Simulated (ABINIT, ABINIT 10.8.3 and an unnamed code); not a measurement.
# LiH2N (P-42_1m): one GW calculation in two programs

Aim: repeat a many-body step on LiH2N (P-42_1m) in a second program.

Method: LDA and many-body steps on it, plane waves, in ABINIT 10.8.3 and the unnamed code.

### Step 1. Starting point

The structure is tetragonal, space group P-42_1m (No. 113). Conventional cell: a = 3.550 Å, b = 3.550 Å, c = 4.748 Å, α = 90.00°, β = 90.00°, γ = 90.00°. Li has 4 N at 2.06 Å nearest. H has 1 N at 1.02 Å nearest. N has 2 H at 1.02 Å and 4 Li at 2.06 Å nearest. Farther neighbours and most contacts between anions are not listed.

The cell and positions are those that the Materials Project relaxed with its own functionals (PBE, PBE+U or r2SCAN), kept fixed.

### Step 2. Empty states on the mesh, 4×4×2 mesh, 115 bands

This step: ABINIT 10.8.3; DFT, LDA, plane waves, norm-conserving pseudopotentials.

The sums over transitions need many empty states on a uniform mesh; this step solves for them.

Contents of run.abi:

```
acell 3*1.0 Angstrom
rprim 
  3.549629640000 0.000000000000 0.000000000000
  0.000000000000 3.549629640000 0.000000000000
  0.000000000000 0.000000000000 4.747717750000
ntypat 3
znucl 3 1 7
natom 8
typat 1 1 2 2 2 2 3 3
xred 
  0.500000000000 0.500000000000 0.000000000000
  0.000000000000 0.000000000000 0.000000000000
  0.155680380000 0.655680380000 0.640877360000
  0.344319620000 0.155680380000 0.359122640000
  0.844319620000 0.344319620000 0.640877360000
  0.655680380000 0.844319620000 0.359122640000
  0.000000000000 0.500000000000 0.780522380000
  0.500000000000 0.000000000000 0.219477620000
pp_dirpath "pseudos"
pseudos "Li.upf, H.upf, N.upf"
ecut 36
ngkpt 4 4 2
nshiftk 1
shiftk 0 0 0
kptopt 1
chksymbreak 0
irdden 1
istwfk *1
nband 115
prtvol 0
optdriver 6
gwr_task "HDIAGO"
paral_kgb 0
occopt 1
indata_prefix "in"
outdata_prefix "out"
tmpdata_prefix "tmp"
```

Started as:

```bash
$ OMP_NUM_THREADS=1 mpirun -n 4 abinit run.abi > log
```

What it wrote:

```text
.Version 10.8.3 of ABINIT. v10.8.2 released Aug 2026.

 Symmetries : space group P-4 2_1 m (#113); Bravais tP (primitive tetrag.)
[... echo of the input left out ...]
== DATASET  1 ==================================================================
-   mpi_nproc: 4, omp_nthreads: 1 (-1 if OMP is not activated)

--- !DatasetInfo
iteration_state: {dtset: 1, }
dimensions: {natom: 8, nkpt: 12, mband: 115, nsppol: 1, nspinor: 1, nspden: 1, mpw: 4184, }
cutoff_energies: {ecut:  36.0, pawecutdg:  -1.0, }
[...]
Direct band gap semiconductor
 Fundamental gap:     3.308 (eV)
   VBM:    -0.200 (eV) at k: [ 0.0000E+00,  0.0000E+00,  0.0000E+00]
   CBM:     3.108 (eV) at k: [ 0.0000E+00,  0.0000E+00,  0.0000E+00]
 Direct gap:         3.308 (eV) at k: [ 0.0000E+00,  0.0000E+00,  0.0000E+00]

== END DATASET(S) ==============================================================
================================================================================

 -outvars: echo values of variables after computation  --------
           etotal      0.0000000000E+00
            nband         115
             nkpt          12
          spgroup         113
 [... the other variables as echoed above ...]

 Calculation completed.
```

Run time: 2.8 min. Hardware: 4 MPI ranks of Intel Xeon Platinum 8259CL at 2.50GHz (Skylake/Cascade Lake), shared host; peak memory 4 GiB; 11 min of CPU time.

Numbers from this step:

- gap: 3.308 eV
- k of the valence top: 0, 0, 0
- k of the conduction bottom: 0, 0, 0
- least direct gap: 3.308 eV
- k points computed: 12
- lowest point of the top converged band, above the valence top: 72.5605 eV

On this mesh the gap is 3.308 eV.

The density comes from a self-consistent run that is not shown.

### Step 3. Screening, 4×4×2 mesh, 49 bands, screening to 114.3 eV

The RPA dielectric matrix is built and inverted for each q.

This step: RPA screening on LDA, plane waves, norm-conserving pseudopotentials.

Edit run.abi of step 2 so:

```diff
@@ -26,10 +26,11 @@
 chksymbreak 0
-irdden 1
 istwfk *1
-nband 115
-prtvol 0
-optdriver 6
-gwr_task "HDIAGO"
-paral_kgb 0
 occopt 1
+irdwfk 1
+optdriver 3
+nband 49
+ecuteps 4.2
+inclvkb 2
+awtr 1
+symchi 1
 indata_prefix "in"
```

What it wrote:

```text
.Version 10.8.3 of ABINIT. v10.8.2 released Aug 2026.

 Symmetries : space group P-4 2_1 m (#113); Bravais tP (primitive tetrag.)
[... echo of the input left out ...]
== DATASET  1 ==================================================================
-   mpi_nproc: 4, omp_nthreads: 1 (-1 if OMP is not activated)

--- !DatasetInfo
iteration_state: {dtset: 1, }
dimensions: {natom: 8, nkpt: 12, mband: 49, nsppol: 1, nspinor: 1, nspden: 1, mpw: 4184, }
cutoff_energies: {ecut:  36.0, pawecutdg:  -1.0, }
electrons: {nelect:   2.00000000E+01, charge:   0.00000000E+00, occopt:   1.00000000E+00, tsmear:   1.00000000E-02, }

 SCREENING: Calculation of the susceptibility and dielectric matrices

 Based on a program developped by R.W. Godby, V. Olevano, G. Onida, and L. Reining.
 Incorporated in ABINIT by V. Olevano, G.-M. Rignanese, and M. Torrent.
.Using double precision arithmetic ; gwpc =  8

[... cell and pseudopotentials left out ...]
--------------------------------------------------------------------------------

 ==== K-mesh for the wavefunctions ====
 Number of points in the irreducible wedge :    12
[... list of points left out ...]
 Together with  8 symmetry operations and time-reversal symmetry
 yields    32 points in the full Brillouin Zone.

 ==== Q-mesh for the screening function ====
 Number of points in the irreducible wedge :    12
[... list of points left out ...]
 Together with  8 symmetry operations and time-reversal symmetry
 yields    32 points in the full Brillouin Zone.

 setmesh: FFT mesh size selected  =    30x   30x   36
          total number of points  =        32400

 vcoul_init : cutoff-mode = AUXILIARY_FUNCTION
 q-points for optical limit:   1
     1)      0.000010    0.000020    0.000030

- screening: taking advantage of time-reversal symmetry
- Maximum band index for partially occupied states nbvw = 10
- Remaining bands to be divided among processors   nbcw = 39
- Number of bands treated by each node ~9

 Number of electrons calculated from density =   20.0000; Expected =   20.0000
 average of density, n =  0.049543
 r_s =    1.6891
 omega_plasma =   21.4707 [eV]

 calculating chi0 at frequencies [eV] :
  1    0.000000E+00    0.000000E+00
  2    0.000000E+00    2.147073E+01

--------------------------------------------------------------------------------
  q-point number  1        q = ( 0.000000, 0.000000, 0.000000) [r.l.u.]
--------------------------------------------------------------------------------
[... chi0 elements left out ...]
 For q-point:  0.000010 0.000020 0.000030
  dielectric constant =   2.7924
  dielectric constant without local fields =   3.1065

  Average fulfillment of the sum rule on Im[epsilon] for q-point    1 :     49.34  [%]
[... wings left out ...]
  q-point number  2        q = ( 0.250000, 0.000000, 0.000000) [r.l.u.]
--------------------------------------------------------------------------------
[... chi0 elements left out ...]
  Average fulfillment of the sum rule on Im[epsilon] for q-point    2 :     64.72  [%]

 [... 10 further q-points ...]
```

Wall time 25 s (4 MPI ranks); peak memory 0.89 GiB.

This step gave:

- ε∞ with local fields, on this mesh, along the program's q direction: 2.792
- the same without local fields: 3.107
- plasma frequency: 21.47 eV
- plane waves in the screening matrix: 157

Local fields lower ε∞ by 10 %. On a Γ-centred mesh this coarse the value itself is usually too large, while a short band sum pulls it down.

### Step 4. ABINIT, norm-conserving, Godby-Needs plasmon pole

The self-energy is evaluated for the states that the input lists, and the levels follow from it, in one-shot runs by the linearised quasiparticle equation.

This step: G0W0 on LDA, plane waves, norm-conserving pseudopotentials.

Edit run.abi of step 3 so:

```diff
@@ -29,8 +29,15 @@
 irdwfk 1
-optdriver 3
+optdriver 4
 nband 49
+gwcalctyp 0
+ecutsigx 36
+symsigma 1
+nkptgw 1
+kptgw 
+  0.0000000000 0.0000000000 0.0000000000
+bdgw 
+  9 12
 ecuteps 4.2
-inclvkb 2
-awtr 1
-symchi 1
+irdscr 1
+ppmodel 1
 indata_prefix "in"
```

What it wrote:

```text
.Version 10.8.3 of ABINIT. v10.8.2 released Aug 2026.

 Symmetries : space group P-4 2_1 m (#113); Bravais tP (primitive tetrag.)
[... echo of the input left out ...]
== DATASET  1 ==================================================================
-   mpi_nproc: 4, omp_nthreads: 1 (-1 if OMP is not activated)

--- !DatasetInfo
iteration_state: {dtset: 1, }
dimensions: {natom: 8, nkpt: 12, mband: 49, nsppol: 1, nspinor: 1, nspden: 1, mpw: 4184, }
cutoff_energies: {ecut:  36.0, pawecutdg:  -1.0, }
electrons: {nelect:   2.00000000E+01, charge:   0.00000000E+00, occopt:   1.00000000E+00, tsmear:   1.00000000E-02, }

 SIGMA: Calculation of the GW corrections

 Based on a program developped by R.W. Godby, V. Olevano, G. Onida, and L. Reining.
 Incorporated in ABINIT by V. Olevano, G.-M. Rignanese, and M. Torrent.
.Using double precision arithmetic ; gwpc =  8

[... cell and pseudopotentials left out ...]
--------------------------------------------------------------------------------

 ==== K-mesh for the wavefunctions ====
 Number of points in the irreducible wedge :    12
[... list of points left out ...]
 Together with  8 symmetry operations and time-reversal symmetry
 yields    32 points in the full Brillouin Zone.

 ==== Q-mesh for screening function ====
 Number of points in the irreducible wedge :    12
[... list of points left out ...]
 Together with  8 symmetry operations and time-reversal symmetry
 yields    32 points in the full Brillouin Zone.

 vcoul_init : cutoff-mode = AUXILIARY_FUNCTION
 q-points for optical limit:   1
     1)      0.000010    0.000020    0.000030
 setmesh: FFT mesh size selected  =    40x   40x   50
          total number of points  =        80000

 Number of electrons calculated from density =   20.0000; Expected =   20.0000
 average of density, n =  0.049543
 r_s =    1.6891
 omega_plasma =   21.4707 [eV]

 === KS Band Gaps ===
  >>>> For spin  1
   Minimum direct gap =   3.3082 [eV], located at k-point      :   0.0000  0.0000  0.0000
   Fundamental gap    =   3.3082 [eV], Top of valence bands at :   0.0000  0.0000  0.0000
                                       Bottom of conduction at :   0.0000  0.0000  0.0000
 SIGMA fundamental parameters:
 PLASMON POLE MODEL  1
 number of plane-waves for SigmaX                 4173
 number of plane-waves for SigmaC and W            157
 number of plane-waves for wavefunctions          4173
 number of bands                                    49
 number of independent spin polarizations            1
 number of spinorial components                      1
 number of k-points in IBZ                          12
 number of q-points in IBZ                          12
 number of symmetry operations                       8
 number of k-points in BZ                           32
 number of q-points in BZ                           32
 number of frequencies for dSigma/dE                 9
 frequency step for dSigma/dE [eV]                0.25
 number of omega for Sigma on real axis              0
 max omega for Sigma on real axis  [eV]           0.00
 zcut for avoiding poles [eV]                     0.10

 EPSILON^-1 parameters (SCR file):
 dimension of the eps^-1 matrix on file            157
 dimension of the eps^-1 matrix used               157
 number of plane-waves for wavefunctions          4173
 number of bands                                    49
 number of q-points in IBZ                          12
 number of frequencies                               2
 number of real frequencies                          1
 number of imag frequencies                          1

 matrix elements of self-energy operator (all in [eV])

 Perturbative Calculation

--- !SelfEnergy_ee
iteration_state: {dtset: 1, }
kpoint     : [   0.000,    0.000,    0.000, ]
spin       : 1
KS_gap     :    3.308
QP_gap     :    5.564
Delta_QP_KS:    2.256
data: !SigmaeeData |
     Band     E0 <VxcDFT>   SigX SigC(E0)      Z dSigC/dE  Sig(E)    E-E0       E
        9  -0.200 -15.852 -20.254   3.422   0.795  -0.258 -16.630  -0.778  -0.978
       10  -0.200 -15.852 -20.254   3.422   0.795  -0.258 -16.630  -0.778  -0.978
       11   3.108 -10.318  -5.653  -2.914   0.844  -0.185  -8.840   1.478   4.586
       12   4.922  -7.800  -3.051  -3.117   0.858  -0.166  -6.400   1.400   6.322

== END DATASET(S) ==============================================================
================================================================================

 -outvars: echo values of variables after computation  --------
           etotal      0.0000000000E+00
            nband          49
             nkpt          12
          spgroup         113
 [... the other variables as echoed above ...]

 Calculation completed.
```

Wall time 5 s (4 MPI ranks); peak memory 0.64 GiB.

Numbers from this step:

* G0W0 gap on the points computed: 5.564 eV
* starting gap on the mesh: 3.308 eV
* k of the valence top: 0, 0, 0
* k of the conduction bottom: 0, 0, 0
* Z at the valence top: 0.795
* Z at the conduction bottom: 0.844
* least direct G0W0 gap on the computed points: 5.564 eV

The gap on the mesh goes from 3.31 eV to 5.56 eV, a correction of +2.26 eV.

### Step 5. Screening, 4×4×2 mesh, 49 bands, screening to 114.3 eV

This step: RPA screening on LDA, plane waves, norm-conserving pseudopotentials.

Edit run.abi of step 4 so:

```diff
@@ -29,15 +29,14 @@
 irdwfk 1
-optdriver 4
+optdriver 3
 nband 49
-gwcalctyp 0
-ecutsigx 36
-symsigma 1
-nkptgw 1
-kptgw 
-  0.0000000000 0.0000000000 0.0000000000
-bdgw 
-  9 12
 ecuteps 4.2
-irdscr 1
-ppmodel 1
+inclvkb 2
+awtr 1
+symchi 1
+gwcalctyp 2
+nfreqre 16
+freqremax 40 eV
+nfreqim 8
+spmeth 1
+nomegasf 120
 indata_prefix "in"
```

What it wrote:

```text
.Version 10.8.3 of ABINIT. v10.8.2 released Aug 2026.

 Symmetries : space group P-4 2_1 m (#113); Bravais tP (primitive tetrag.)
[... echo of the input left out ...]
== DATASET  1 ==================================================================
-   mpi_nproc: 4, omp_nthreads: 1 (-1 if OMP is not activated)

--- !DatasetInfo
iteration_state: {dtset: 1, }
dimensions: {natom: 8, nkpt: 12, mband: 49, nsppol: 1, nspinor: 1, nspden: 1, mpw: 4184, }
cutoff_energies: {ecut:  36.0, pawecutdg:  -1.0, }
electrons: {nelect:   2.00000000E+01, charge:   0.00000000E+00, occopt:   1.00000000E+00, tsmear:   1.00000000E-02, }

 SCREENING: Calculation of the susceptibility and dielectric matrices

 Based on a program developped by R.W. Godby, V. Olevano, G. Onida, and L. Reining.
 Incorporated in ABINIT by V. Olevano, G.-M. Rignanese, and M. Torrent.
.Using double precision arithmetic ; gwpc =  8

[... cell and pseudopotentials left out ...]
--------------------------------------------------------------------------------

 ==== K-mesh for the wavefunctions ====
 Number of points in the irreducible wedge :    12
[... list of points left out ...]
 Together with  8 symmetry operations and time-reversal symmetry
 yields    32 points in the full Brillouin Zone.

 ==== Q-mesh for the screening function ====
 Number of points in the irreducible wedge :    12
[... list of points left out ...]
 Together with  8 symmetry operations and time-reversal symmetry
 yields    32 points in the full Brillouin Zone.

 setmesh: FFT mesh size selected  =    30x   30x   36
          total number of points  =        32400

 vcoul_init : cutoff-mode = AUXILIARY_FUNCTION
 q-points for optical limit:   1
     1)      0.000010    0.000020    0.000030

- screening: taking advantage of time-reversal symmetry
- Maximum band index for partially occupied states nbvw = 10
- Remaining bands to be divided among processors   nbcw = 39
- Number of bands treated by each node ~9

 Number of electrons calculated from density =   20.0000; Expected =   20.0000
 average of density, n =  0.049543
 r_s =    1.6891
 omega_plasma =   21.4707 [eV]

 calculating chi0 at frequencies [eV] :
  1    0.000000E+00    0.000000E+00
  2    2.666667E+00    0.000000E+00
  3    5.333333E+00    0.000000E+00
[...]
23    0.000000E+00    5.468221E+01
 24    0.000000E+00    7.699315E+01

--------------------------------------------------------------------------------
  q-point number  1        q = ( 0.000000, 0.000000, 0.000000) [r.l.u.]
--------------------------------------------------------------------------------
[... chi0 elements left out ...]
  [... further frequencies ...]

 No. of calculated frequencies >  15, stop printing
 For q-point:  0.000010 0.000020 0.000030
  dielectric constant =   2.8013
  dielectric constant without local fields =   3.1164

  Average fulfillment of the sum rule on Im[epsilon] for q-point    1 :     49.34  [%]
[... wings left out ...]
  q-point number  2        q = ( 0.250000, 0.000000, 0.000000) [r.l.u.]
--------------------------------------------------------------------------------
[... chi0 elements left out ...]
  [... further frequencies ...]

 No. of calculated frequencies >  15, stop printing
  Average fulfillment of the sum rule on Im[epsilon] for q-point    2 :     64.73  [%]

 [... 10 further q-points ...]
```

The job ended after 31 s (4 MPI ranks; peak memory 1.1 GiB).

Numbers from this step:

```yaml
eps_infinity_with_local_fields_on_this_mesh_along_the_program_s_q_direction: 2.801
the_same_without_local_fields: 3.116
plasma_frequency: 21.47 eV
plane_waves_in_the_screening_matrix: 157
```

(Part 1 of 2 ends here.)

[Paths, hosts, dates, memory and timing lines, banners, echoed tables and standing remarks are left out of the program output.]

[Logs are printed without paths, hosts, clocks, repeated set-up lines and the standing remarks that a program may print on its own settings, such as how far it seeks lower states.]

[Runs of the session that timed out or met a known fault of the program may be left out.]

[Hosts, paths, dates, database ids (printed as entryN), source tags and the programs' standing remarks are cut or masked in the printed files.]

[G0W0 gaps are taken among the corrected bands and points alone; a level outside them can change the order at an edge.]

[Where the unnamed code stands beside ABINIT at settings called matched, ABINIT's density can come from a denser mesh and the files from another edition; pairs whose starting gaps differed by over 0.03 eV were left out, so agreement reads better than it is.]
